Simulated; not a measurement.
# InP (F-43m): modes against biaxial strain in the (111) plane

Aim: how do the optical modes of InP (F-43m) shift and split under this strain?

Main program and level: unnamed code; DFT PBE, scalar-relativistic, plane waves, PAW; PAW set soft_1.

Report form: the programs' logs are mostly left out.

The database entry behind the starting cell differs from later determinations by our own check (0.1 to 0.3 % short, probably kX units), so it need not match the best structure at ambient conditions.

In doubt: the program warns that the response may not be converged on this k-mesh (steps 5, 7), which bears on the force constants and all frequencies.

### Step 1. Starting point

It takes space group F-43m (No. 216, cubic). Conventional cell: a = 5.861 Å, b = 5.861 Å, c = 5.861 Å, α = 90.00°, β = 90.00°, γ = 90.00°. P has 4 In at 2.54 Å nearest. Nearest to In lie 4 P at 2.54 Å. Farther neighbours are not listed.

### Step 2. Bringing the structure to rest

Harmonic phonons are second derivatives at a point where the forces vanish, and they are wanted at zero stress, so atoms and cell are relaxed first.

Contents of input.yaml:

```yaml
crystal:
  lattice:
    - [0.0, 2.9305, 2.9305]
    - [2.9305, 0.0, 2.9305]
    - [2.9305, 2.9305, 0.0]
  atoms:
    - { symbol: P, position: [0.75, 0.75, 0.75] }
    - { symbol: In, position: [0.0, 0.0, 0.0] }
kpoints:
  mp_grid: { grid: [8, 8, 8] }
hamiltonian:
  xc: pbe
  pseudopotentials: { kind: paw, paw: { folder: soft_1 } }
scf:
  occupations: { method: gaussian, width: 0.02 }
output:
  forces: true
  stress: true
  eigenvalues: true
relax:
  adjacent_minimum: "off"
  f_tol: 0.005
  max_steps: 80
  cell: { stress_tol: 0.05 }
```

Launch:

```
dft run input.yaml --threads 4 --pin off --max-ram 10240MiB --backend cpu --events-out ev --progress --plain --runs-dir out
```

Wall time 2.7 s (4 threads of Arm Neoverse V1, shared host); peak memory 0.34 GiB.

Step by step:

| step | energy less that of the first step (eV) | largest force component (eV/Å) | pressure (GPa) | volume (Å³) |
| --- | --- | --- | --- | --- |
| 1 | 0.0000 | 0.0000 | 3.35 | 50.33 |
| 2 | -0.0250 | 0.0000 | -0.34 | 53.22 |
| 3 | -0.0254 | 0.0000 | -0.03 | 52.94 |
| 4* | -0.0257 | 0.0000 | -0.03 | 52.94 |

Relaxation steps marked * repeat the geometry before them on a plane-wave basis chosen anew for their cell, so energy and pressure can jump there.

Forces are held to the 24 operations that the run works with; a distortion that breaks them can't arise in this run.

| conventional cell, symmetrised | before | after | change |
| --- | --- | --- | --- |
| a (Å) | 5.861 | 5.960 | +1.7 % |
| b (Å) | 5.861 | 5.960 | +1.7 % |
| c (Å) | 5.861 | 5.960 | +1.7 % |
| volume (Å³/atom) | 25.17 | 26.47 | +5.2 % |

The relaxed structure:

```xyz
2
Lattice="0.0000 2.9802 2.9802 2.9802 0.0000 2.9802 2.9802 2.9802 0.0000" Properties=species:S:1:pos:R:3 pbc="T T T"
P     4.4703    4.4703    4.4703
In    0.0000    0.0000    0.0000
```

Numbers from this step:

- pressure: -0.02943 GPa
- gap on the k-mesh: 0.4384 eV
- volume per atom: 26.47 Å³

In this step the volume went from 25.17 to 26.47 Å³/atom.

### Step 3. Relaxation

The relaxation is repeated from its end, on the mesh and smearing that suit the cell and gap now reached.

input.yaml, the sections that differ from step 2:

```yaml
crystal:
  lattice:
    - [0.0, 2.9801820651, 2.9801820651]
    - [2.9801820651, 0.0, 2.9801820651]
    - [2.9801820651, 2.9801820651, 0.0]
  atoms:
    - { symbol: P, position: [0.75, 0.75, 0.75] }
    - { symbol: In, position: [0.0, 0.0, 0.0] }
kpoints:
  mp_grid: { grid: [10, 10, 10] }
output:
  forces: true
  stress: true
  eigenvalues: true
  write_density: true
  write_potential: true
  elf: true
  volumetric_format: npy
# hamiltonian, scf, relax: as in step 2
```

It took 2.4 s on 4 threads; peak memory 0.36 GiB.

Little changed from the start: no atom moved by 0.005 Å and no cell edge by 0.1 %.

This step gave:

```yaml
pressure: -0.02058 GPa
gap_on_the_k_mesh: 0.4389 eV
```

In this step the volume went from 26.47 to 26.47 Å³/atom.

### Step 4. Tight relaxation

A first tight relaxation and response on 12×12×12 k points, not shown, drew a warning on the mesh, so the tight relaxation is repeated on 20×20×20 points.

Contents of input.yaml:

```yaml
crystal:
  lattice:
    - [0.0, 2.9798598427, 2.9798598427]
    - [2.9798598427, 0.0, 2.9798598427]
    - [2.9798598427, 2.9798598427, 0.0]
  atoms:
    - { symbol: P, position: [0.75, 0.75, 0.75] }
    - { symbol: In, position: [0.0, 0.0, 0.0] }
kpoints:
  mp_grid: { grid: [20, 20, 20] }
hamiltonian:
  xc: pbe
  pseudopotentials: { kind: paw, paw: { folder: soft_1 } }
scf:
  occupations: { method: fixed }
output:
  forces: true
  stress: true
  eigenvalues: true
relax:
  adjacent_minimum: "off"
  f_tol: 0.001
  max_steps: 60
  cell: { stress_tol: 0.01 }
```

Elapsed: 10 s, on 4 threads; peak memory 0.53 GiB.

Little changed from the start: no atom moved by 0.005 Å and no cell edge by 0.1 %.

Numbers from this step:

```yaml
pressure: 0.006788 GPa
gap_on_the_k_mesh: 0.4409 eV
volume_per_atom: 26.46 Å³
```

The forces vanish by symmetry and the pressure is 0.007 GPa, within the tolerances set. The cell now holds 26.46 Å³/atom.

### Step 5. Modes at rest

The modes at rest are the reference of the series, and the response to a field gives the dielectric tensor and the Born charges.

input.yaml: that of step 4 with these lines changed.

```diff
@@ -16,9 +16,6 @@
 output:
-  forces: true
-  stress: true
   eigenvalues: true
-relax:
-  adjacent_minimum: "off"
-  f_tol: 0.001
-  max_steps: 60
-  cell: { stress_tol: 0.01 }
+phonons:
+  method: dfpt
+  dielectric: true
+  rigid_motions: translations
```

It took 2.5 min on 4 threads; peak memory 3.1 GiB.

This step gave:

```
sum-rule residual before enforcement                    : 9.77e-5 eV/Å²
miss of the charge sum rule                             : 2.14e-4 e
estimated error of the dielectric tensor                : 0.03636
estimated error of the Born charges                     : 0.01377 e
point group                                             : -43m
highest optical mode at the zone centre (no LO-TO term) : 284.1 cm⁻¹
lowest optical zone-centre mode                         : 284.1 cm⁻¹
mean high-frequency dielectric constant                 : 11.88
largest Born charge (third of the trace)                : -2.604 e
mean static dielectric constant                         : 15.08
top of the zone-centre spectrum with the field          : 320.1 cm⁻¹
```

Without the LO-TO term. Patterns of degenerate modes are one choice out of their space. Modes at Γ, with each element's share of the kinetic energy:

| mode | frequency (cm⁻¹) | symmetry | P % | In % |
| --- | --- | --- | --- | --- |
| 1 | 0.0 | acoustic | 21 | 79 |
| 2 | 0.0 | acoustic | 21 | 79 |
| 3 | 0.0 | acoustic | 21 | 79 |
| 4 | 284.1 | T2 | 79 | 21 |
| 5 | 284.1 | T2 | 79 | 21 |
| 6 | 284.1 | T2 | 79 | 21 |

Displacements in mode 6 (284.1 cm⁻¹), the largest set to 1:
```
P1   0.00  1.00  0.00
In2  0.00 -0.27  0.00
```

Optical modes at the zone centre, without and with the macroscopic field of the longitudinal modes; each column is sorted by frequency, so a row need not hold one and the same mode. Modes with and without the field, by row:

| rank among optical modes | no field (cm⁻¹) | q along (1, 0, 0) (cm⁻¹) |
| --- | --- | --- |
| 1 | 284.1 | 284.1 |
| 2 | 284.1 | 284.1 |
| 3 | 284.1 | 320.1 |

Born charge (rows field, columns displacement) (e), principal values of the symmetric part by kind of site:

| atom | atoms with these values | low | middle | high | mean |
| --- | --- | --- | --- | --- | --- |
| P1 | 1 | -2.60 | -2.60 | -2.60 | -2.60 |
| In2 | 1 | 2.60 | 2.60 | 2.60 | 2.60 |

In full for P1:

```
-2.60  0.00  0.00
 0.00 -2.60  0.00
 0.00  0.00 -2.60
```

High-frequency dielectric tensor:

```
11.88  0.00  0.00
 0.00 11.88  0.00
 0.00  0.00 11.88
```

Static dielectric tensor (ions relaxed, fixed cell):

```
15.08  0.00  0.00
 0.00 15.08  0.00
 0.00  0.00 15.08
```

Transverse modes. Lines of the infrared spectrum (strongest = 100):

| position (cm⁻¹) | label | relative intensity |
| --- | --- | --- |
| 284 | T2 | 100 |

Before it was imposed, the acoustic sum rule was missed by 9.8e-5 eV/Å² and the charge sum rule by 2.1e-4 e. Small misses are needed for a sound result but don't prove that mesh and cutoff are converged. The lowest optical mode is real, 284 cm⁻¹.

The log warns of the k mesh: “the force constants stand on the 20×20×20 k-mesh, whose period is 10.49 times the interband length at k = (0.0000, 0.0000, 0.0000), direct gap 0.441 eV, under 14: take them and everything formed from them as unconverged”. So the frequencies of this run count as unconverged too.

### Step 6. A member of the series: biaxial strain of -2 % in the (111) plane

The cell takes a biaxial strain of -2 % in the (111) plane. The strained lengths are held, while the rest of the cell and the atoms relax.

Contents of input.yaml:

```yaml
crystal:
  lattice:
    - [0.0510908219, 2.9713534678, 2.9713534678]
    - [2.9713534678, 0.0510908219, 2.9713534678]
    - [2.9713534678, 2.9713534678, 0.0510908219]
  atoms:
    - { symbol: P, position: [0.7508450499, 0.7508450499, 0.7508450499] }
    - { symbol: In, position: [-0.0008450499, -0.0008450499, -0.0008450499] }
  conventional_axes: [[-1, 1, 0], [0, -1, 1], [1, 1, 1]]
kpoints:
  mp_grid: { grid: [20, 20, 20] }
hamiltonian:
  xc: pbe
  pseudopotentials: { kind: paw, paw: { folder: soft_1 } }
scf:
  occupations: { method: gaussian, width: 0.02 }
output:
  forces: true
  stress: true
  eigenvalues: true
relax:
  adjacent_minimum: "off"
  f_tol: 0.001
  max_steps: 60
  cell: { stress_tol: 0.01, fix: [a, b, gamma] }
```

Wall time 59 s (4 threads); peak memory 0.92 GiB.

The steps of the relaxation:

| step | energy less that of the first step (eV) | largest force component (eV/Å) | pressure (GPa) | volume (Å³) |
| --- | --- | --- | --- | --- |
| 1 | 0.0000 | 0.0561 | 2.27 | 51.11 |
| 2 | -0.0012 | 0.0074 | 1.75 | 51.48 |
| 3 | -0.0013 | 0.0005 | 1.83 | 51.41 |
| 4* | -0.0013 | 0.0005 | 1.83 | 51.41 |

Relaxation steps marked * repeat the geometry before them on a plane-wave basis chosen anew for their cell, so energy and pressure can jump there.

The run keeps the 6 symmetry operations that it works with, so distortions that break them were not tested.

| conventional cell, symmetrised | before | after | change |
| --- | --- | --- | --- |
| a (Å) | 4.130 | 4.130 | +0.0 % |
| b (Å) | 4.130 | 4.130 | +0.0 % |
| c (Å) | 10.382 | 10.442 | +0.6 % |
| volume (Å³/atom) | 25.56 | 25.71 | +0.6 % |

The relaxed structure:

```
P In
1.0
     0.06275    2.98301    2.98301
     2.98301    0.06275    2.98301
     2.98301    2.98301    0.06275
P In
1 1
Direct
  0.75174 0.75174 0.75174
  0.99826 0.99826 0.99826
```

This step gave:

```yaml
pressure: 1.834 GPa
gap_on_the_k_mesh: 0.5039 eV
volume_per_atom: 25.71 Å³
```

The largest force component left is 0.49 meV/Å.

### Step 7. Zone-centre modes of the member: biaxial strain of -2 % in the (111) plane

The zone-centre modes follow for biaxial strain of -2 % in the (111) plane, with the response to a field.

input.yaml, the sections that differ from step 6:

```yaml
crystal:
  lattice:
    - [0.0627522135, 2.9830148594, 2.9830148594]
    - [2.9830148594, 0.0627522135, 2.9830148594]
    - [2.9830148594, 2.9830148594, 0.0627522135]
  atoms:
    - { symbol: P, position: [0.7517381155, 0.7517381155, 0.7517381155] }
    - { symbol: In, position: [-0.0017381155, -0.0017381155, -0.0017381155] }
scf:
  occupations: { method: fixed }
output:
  eigenvalues: true
phonons:
  method: dfpt
  dielectric: true
  rigid_motions: translations
# kpoints, hamiltonian: as in step 6
# relax: removed
```

Run time: 3.8 min. Hardware: 4 threads; peak memory 4.6 GiB.

Numbers from this step:

```yaml
sum_rule_residual_before_enforcement: 3.19e-5 eV/Å²
miss_of_the_charge_sum_rule: 1.83e-4 e
estimated_error_of_the_dielectric_tensor: 0.03523
estimated_error_of_the_born_charges: 0.01374 e
point_group: 3m
highest_optical_mode_at_the_zone_centre_no_lo_to_term: 296.5 cm⁻¹
lowest_optical_zone_centre_mode: 291.2 cm⁻¹
mean_high_frequency_dielectric_constant: 11.38
largest_born_charge_third_of_the_trace: -2.563 e
mean_static_dielectric_constant: 14.35
top_of_the_zone_centre_spectrum_with_the_field: 331.0 cm⁻¹
```

Without the LO-TO term. Patterns of degenerate modes are one choice out of their space. The modes at Γ (shares of kinetic energy by element, %):

| mode | frequency (cm⁻¹) | symmetry | P % | In % |
| --- | --- | --- | --- | --- |
| 1 | 0.0 | acoustic | 21 | 79 |
| 2 | 0.0 | acoustic | 21 | 79 |
| 3 | 0.0 | acoustic | 21 | 79 |
| 4 | 291.2 | A1 | 79 | 21 |
| 5 | 296.5 | E | 79 | 21 |
| 6 | 296.5 | E | 79 | 21 |

Transverse modes. Infrared lines, with heights relative to the strongest:

| position (cm⁻¹) | label | relative intensity |
| --- | --- | --- |
| 291 | A1 | 55 |
| 296 | E | 100 |

Without the LO-TO term the lowest optical mode is real, 291 cm⁻¹, and the highest lies at 296.5 cm⁻¹.

The log warns of the k mesh: “the force constants stand on the 20×20×20 k-mesh, whose period is 11.01 times the interband length at k = (0.0000, 0.0000, 0.0000), direct gap 0.504 eV, under 14: take them and everything formed from them as unconverged”. So the frequencies of this run count as unconverged too.

### Step 8. Relaxation of a member: biaxial strain of +3 % in the (111) plane

The cell takes a biaxial strain of +3 % in the (111) plane. The strained lengths are held, while the rest of the cell and the atoms relax.

Contents of input.yaml:

```yaml
crystal:
  lattice:
    - [-0.0806914978, 2.9885641402, 2.9885641402]
    - [2.9885641402, -0.0806914978, 2.9885641402]
    - [2.9885641402, 2.9885641402, -0.0806914978]
  atoms:
    - { symbol: P, position: [0.7484462989, 0.7484462989, 0.7484462989] }
    - { symbol: In, position: [0.0015537011, 0.0015537011, 0.0015537011] }
  conventional_axes: [[-1, 1, 0], [0, -1, 1], [1, 1, 1]]
kpoints:
  mp_grid: { grid: [20, 20, 20] }
hamiltonian:
  xc: pbe
  pseudopotentials: { kind: paw, paw: { folder: soft_1 } }
scf:
  occupations: { method: gaussian, width: 0.02 }
output:
  forces: true
  stress: true
  eigenvalues: true
relax:
  adjacent_minimum: "off"
  f_tol: 0.001
  max_steps: 60
  cell: { stress_tol: 0.01, fix: [a, b, gamma] }
```

Wall time 60 s (4 threads); peak memory 0.96 GiB; 4 min of CPU time.

(Continued in part 2 of 2.)

[Logs are printed without paths, hosts, clocks, repeated set-up lines and the standing remarks that a program may print on its own settings, such as how far it seeks lower states.]

[Hosts, paths, dates, database ids (printed as entryN), source tags and the programs' standing remarks are cut or masked in the printed files.]
